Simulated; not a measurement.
# C (Fd-3m): V_C, q = 0, part 2 of 2

One charge state (0) of a vacancy in C (Fd-3m), run in a cell of 54 host atoms with 1 C taken out.

Plane-wave PAW DFT, PBEsol; relaxation and single points of a defect supercell.

So far: Starting point; Relaxation, PBEsol.

**3. Levels and charges at this geometry**

Level of this step: plane-wave PAW DFT, PBEsol; single point of a neutral defect supercell on the structure relaxed with PBEsol; PAW set soft_1.

This run also reports how far each state near the gap is spread.

File q0.point/input.yaml:

```yaml
crystal:
  checkpoint: "../q0.relax.run"
  host: checkpoint
basis:
  ecutwfc: 420
  xc_grid: 2
hamiltonian:
  xc: pbesol
  pseudopotentials: { kind: paw, paw: { folder: soft_1 }, xc_functional: pbe }
kpoints:
  mp_grid: { grid: [2, 2, 2], shift: [0.5, 0.5, 0.5] }
scf:
  occupations: { method: fixed }
  max_iter: 80
output:
  forces: true
  eigenvalues: true
  charged_corrections:
    epsilon: 5.87
    static_epsilon: 5.87
    defect_position: [0.416667, 0.416667, 0.416667]
  eigenstates: { localisation: true }
  populations: true
  band_densities: [{ bands: [v1, v1] }, { bands: [c1, c1] }]
  write_density: true
  write_potential: true
  volumetric_format: npy
  elf: true
checkpoint:
  read: "../q0.relax.run"
  write: "../q0.point.run"
  compress: false
  write_wavefunctions: false
  write_every: 100000
```

Started as:

```bash
$ dft run input.yaml --threads 8 --pin off --max-ram 15073MiB --backend cpu --events-out ev --progress --plain --runs-dir out
```

Numbers of over 12 decimals in the logs are rounded to 6 here.

Output:

```text
[...]
Warning: the atoms were moved onto the symmetric positions of the space group found under crystal.symmetry.tolerance 1.0e-5 (fractional; [...]
Warning: at least one further symmetry operation maps every atom of the structure, as the run holds it, onto an atom to within 2.37e-5 (fractional), and is not used: no operation is sought that the atoms, as the run holds them, miss by more than 2.00e-5, [...]
Warning: checkpoint.read: the run can stay near the saved state's solution: 47 site(s) moved relative to the saved geometry (max |Δs| = 6.038e-6 fractional); [...]
crystal.checkpoint: the structure is that of <dir>, a `relax` run, at its step 6: its result, under pbesol at a charge of 0 e; 53 atoms read, 0 with a starting moment; crystal.structure_sha256 for this input is
[...]
Crystal: 53 atoms, lattice volume = 302.948 Å³
Basis set: ecut = 420 eV, 5961 PW (Γ), exchange–correlation on 108×108×108 points (8 copies of the dense FFT grid, shifted against one another)
Bands: 159, of which v1, the nominal top of the filled ones, is band 106 counted from 1 (105 counted from 0)
Symmetry: 2 space group operations
[...]
k-points: 3 of 8 (time reversal used)
[...]
iter 1 solved again at ethr=8.41e-8 eV; its pass at ethr=3.10e-3 eV (dr2=1.78e-4 eV) is discarded
[...]
SCF iter   3: F=-13067.239366 eV  HF=-13067.239366 eV  |F-HF|=4.82e-9  |Δ(HF+E_count)|=   1.64e-9  Δρ=1.09e-6  dr2=6.23e-9  ethr=8.27e-12  ⟨swp⟩=6.0  Hψ=2225  notcnv=0
SCF 1 converged in 3 iterations: F = -13067.239366 eV  dr2 = 6.23e-9
[...]
SCF converged after 3 iterations
Free energy (F): -13067.239366 eV
[...]
Internal energy: -13067.239366 eV  (E = F + TS)
E sigma→0 (E₀):  -13067.239366 eV
Fermi energy:    14.585256 eV
[...]
--- Forces (eV/Å), atoms counted from 1 ---
  atom   1  C      0.00080561     0.00012039     0.00080561
  atom   2  C      0.00065719    -0.00266421     0.00065719
  [... 9 atoms left out ...]
  atom  12  C      0.00062886     0.00007781    -0.00103511
  [... 3 atoms left out ...]
  atom  16  C      0.00025625    -0.00031389     0.00143265
  [... 7 atoms left out ...]
  atom  24  C      0.00268693     0.00035966    -0.00014338
  [... 2 atoms left out ...]
  atom  27  C      0.00099949     0.00222692     0.00099949
  atom  28  C     -0.00085063     0.00075980    -0.00082683
  [... 2 atoms left out ...]
  atom  31  C      0.00143265    -0.00031389     0.00025625
  atom  32  C      0.00044613    -0.00064726     0.00044613
  [... 6 atoms left out ...]
  atom  39  C     -0.00014338     0.00035966     0.00268693
  [... 3 atoms left out ...]
  atom  43  C     -0.00103511     0.00007781     0.00062886
  atom  44  C     -0.00082683     0.00075980    -0.00085063
  [... 9 atoms left out ...]
  max |Σ_I F_I| component: 2.23e-5 eV/Å
--- Band table (eV) ---
[...]
[... further k-points left out ...]
--- Löwdin populations: 53 sites ---
  site symbol       q [e]
     0      C      3.9846
     1      C      3.9940
  [... 9 atoms left out ...]
    11      C      3.9770
  [... 3 atoms left out ...]
    15      C      3.9770
  [... 7 atoms left out ...]
    23      C      3.9769
  [... 2 atoms left out ...]
    26      C      4.0347
    27      C      4.0361
  [... 2 atoms left out ...]
    30      C      3.9770
    31      C      4.0361
  [... 6 atoms left out ...]
    38      C      3.9769
  [... 3 atoms left out ...]
    42      C      3.9770
    43      C      4.0361
  [... 9 atoms left out ...]
  spilling = 0.003641 (of n_electrons = 212.000000)
--- Band densities, each state counted as filled ---
  window                                       electrons  max residual (eV)  cut levels
  bands: [v1, v1]                               2.000000             3.4e-9           0
  bands: [c1, c1]                               2.000000             1.6e-4           1
```

Wall time 5 s (8 threads of Intel Xeon Platinum 8375C at 2.90GHz (Ice Lake), shared host); peak memory 1 GiB; 30 s of CPU time.

From eigenstates.tsv, first k-point; energies on the run's zero. The participation number counts the atoms that a state is spread over, of 53; bands count from 0.

```csv
spin,band,energy (eV),occupation,participation,largest share on,share
both,100,11.163,2.00,46.9,C34,0.03
both,101,11.163,2.00,46.9,C46,0.03
both,102,11.558,2.00,44.7,C52,0.04
both,103,12.358,2.00,44.9,C52,0.03
both,104,12.359,2.00,44.9,C52,0.03
both,105,14.585,2.00,4.6,C27,0.45
both,106,15.157,0.00,5.7,C28,0.29
both,107,15.157,0.00,5.7,C32,0.38
both,108,17.764,0.00,50.3,C41,0.03
both,109,17.764,0.00,50.3,C18,0.03
both,110,17.910,0.00,51.1,C1,0.03
```

Under PBEsol at the first k-point of a 2×2×2 shifted mesh, the highest filled state is spread over 5 of 53 atoms, and the lowest empty one, 0.57 eV above it, is spread over 6 of 53 atoms.

Löwdin populations of the atoms near the centre, and their excess over far atoms of the same element, which can also hold differences between inequivalent host sites (the log counts sites from 0):

```csv
atom,distance from the centre (Å),electrons,excess
C44,1.65,4.036,0.052
C28,1.65,4.036,0.052
C32,1.66,4.036,0.052
C27,1.67,4.035,0.050
C39,2.49,3.977,-0.008
C43,2.49,3.977,-0.008
C24,2.49,3.977,-0.008
C31,2.49,3.977,-0.008
```

Smooth density of the highest filled band in the ac plane at fractional y = 0.417, through the centre, with atoms of C within 0.45 Å of it.

Values in Å⁻³, 11 rows by 16 columns, each cell a mean:
```
0.02 0.00 0.00 0.00 0.01 0.03 0.02 0.01 0.00 0.00 0.00 0.00 0.00 0.00 0.02 0.03
0.01 0.00 0.00 0.01 0.00 0.01 0.02 0.01 0.00 0.00 0.00 0.00 0.00 0.00 0.00 0.01
0.00 0.01 0.01 0.01 0.01 0.01 0.01 0.01 0.00 0.00 0.00 0.00 0.00 0.00 0.00 0.00
0.01 0.00 0.00 0.01 0.04 0.05 0.02 0.01 0.00 0.00 0.00 0.00 0.00 0.00 0.00 0.00
0.00 0.00 0.00 0.01 0.07 0.13 0.07 0.02 0.00 0.00 0.00 0.00 0.00 0.00 0.00 0.00
0.01 0.00 0.00 0.01 0.02 0.03 0.03 0.02 0.01 0.01 0.00 0.00 0.01 0.00 0.00 0.00
0.02 0.01 0.01 0.02 0.07 0.06 0.01 0.01 0.05 0.08 0.03 0.01 0.01 0.02 0.02 0.02
0.02 0.01 0.01 0.01 0.04 0.13 0.07 0.02 0.04 0.12 0.09 0.01 0.01 0.01 0.01 0.02
0.00 0.00 0.00 0.01 0.01 0.02 0.03 0.01 0.01 0.02 0.03 0.00 0.01 0.01 0.00 0.00
0.00 0.00 0.00 0.00 0.00 0.01 0.01 0.00 0.00 0.00 0.00 0.00 0.01 0.01 0.00 0.00
0.00 0.00 0.00 0.00 0.01 0.02 0.02 0.01 0.00 0.00 0.00 0.00 0.00 0.01 0.01 0.01
```
Columns run along a (7.5 Å), rows up along c (7.5 Å). Atoms in or near the plane, at fractional coordinates: C at (0.08, 0.08), C at (0.09, 0.42), C at (0.09, 0.75), C at (0.42, 0.09), C at (0.42, 0.75), C at (0.75, 0.09), C at (0.75, 0.42), C at (0.75, 0.75).

Smooth density of the lowest empty band in the ac plane at fractional y = 0.417, through the centre, with atoms of C within 0.45 Å of it.

Ten steps, logarithmic in the rise over the least value, from '0' (0.00 Å⁻³) to '9' (0.26 Å⁻³), each cell a mean:
```
210012455410222101343
421002444310011000124
331001344210000000013
331122245410000000001
232233344420000000000
112222334310000000001
211223433321111000012
310136775210111000012
320025776420011000002
221023566531001000000
122134334443212121111
433246642245423344234
653348875246653445445
653337997436773334445
542344898635774332344
231245478643563232122
111024434432232232001
000002333210012221000
000011233321001221110
000013455322211133321
100012566412332123342
```
Columns run along a (7.5 Å), rows up along c (7.5 Å). Atoms in or near the plane, at fractional coordinates: C at (0.08, 0.08), C at (0.09, 0.42), C at (0.09, 0.75), C at (0.42, 0.09), C at (0.42, 0.75), C at (0.75, 0.09), C at (0.75, 0.42), C at (0.75, 0.75).

Valence density in the ac plane at fractional y = 0.417, through the centre, with atoms of C within 0.45 Å of it. It is the smooth field of the valence electrons, not physical close to the nuclei.

Ten even steps from '_' (0.1 e/Å³) to '@' (1.7 e/Å³), each cell a mean:
```
**==------++****==--::--++****==--::--++**
**==..__..::++**==..__..::++**==..__..::++
**++::____..--**++::____..--****::____..--
##%%++::__..--##%%++..____--##@@++::____::
##@@%%**::::==##@@%%++::..--##@@%%++::..--
##@@@@@@**==++%%@@@@@@++====##@@@@@@**====
**########****########********######******
**==------==++++==------++****==------++**
**==::__....::--::..__..::++**==..__..::++
**++::________....______..--**++::____..--
##@@++::__________________--##@@++..____::
##@@%%++::______________..--##@@%%++::..--
##@@@@@@**--..________..::==##@@@@%%++====
**####%%##**==::______..--++##%%####******
**==----==++**==..______::++**++==----++**
**==......--++**--______..==**==::....::++
##++::____..==##**::____..--##**::____..--
##@@++::__..--%%@@++::____--##@@**::____--
##@@%%++::..--##@@%%++::::--##@@%%++::..--
##@@@@@@++====##@@@@@@++====##@@@@%%++====
**######********######********######******
```
Columns run along a (7.5 Å), rows up along c (7.5 Å). Atoms in or near the plane, at fractional coordinates: C at (0.08, 0.08), C at (0.09, 0.42), C at (0.09, 0.75), C at (0.42, 0.09), C at (0.42, 0.75), C at (0.75, 0.09), C at (0.75, 0.42), C at (0.75, 0.75).

From the caveats of place-levels on the PBEsol run of this state at a 2×2×2 shifted mesh, each cut to its opening words:

- charge 0: its alignment with the host at atomic sites is doubtful: the mean over the far sites moves by -0.1468 eV from their farther parts to their nearer, more than [...]

**4. Results**

```
charge                                                                 : 0
total moment                                                           : none, the run has no spin polarisation
energy gained in the first finished relaxation of this state as set up : 3.57 eV, from the randomly displaced start
largest displacement from the ideal sites                              : 0.13 Å
atoms nearest to the centre                                            : C 1.65, C 1.65, C 1.66, C 1.67, C 2.49, C 2.49, C 2.49, C 2.49, C 2.49, C 2.49, C 2.49, C 2.49, C 2.49, C 2.50 Å
highest filled state at the first k-point                              : spread over 5 of 53 atoms
lowest empty state at the first k-point                                : 0.57 eV above it, spread over 6 of 53 atoms
```

At charge 0 the cell relaxes by 3.57 eV from its start (a figure that depends in part on that start) in its first finished relaxation; after the last one (PBEsol) atoms stand up to 0.13 Å from the ideal sites; at the first k-point the highest filled state is spread over 5 of 53 atoms and the lowest empty one lies 0.57 eV above it. place-levels (PBEsol) holds charge 0 at 0 μB (lowest) and 2 μB (0.43 eV over the lowest), and puts (+1/0) at 0.58 eV and (0/−1) at 2.32 eV above the valence top, with a gap of 4.03 eV. The energy fell by 3.567 eV from the randomly displaced start; against the sites as typed, C27 ends farthest off, by 0.13 Å, once the mean shift is taken out. Keep in mind: the images are only 7.5 Å apart; PBEsol makes the gap too small and tends to spread out bound carriers.

[Logs are printed without paths, hosts, clocks, repeated set-up lines and the standing remarks that a program may print on its own settings, such as how far it seeks lower states.]

[Hosts, paths, dates, database ids (printed as entryN), source tags and the programs' standing remarks are cut or masked in the printed files.]

[A defect's name tells the site on which it was built; relaxed atoms can leave that site.]

[For some hosts the program warned that the k-mesh of the response run may be too coarse for force constants and the static dielectric constant; such warnings are not shown here.]
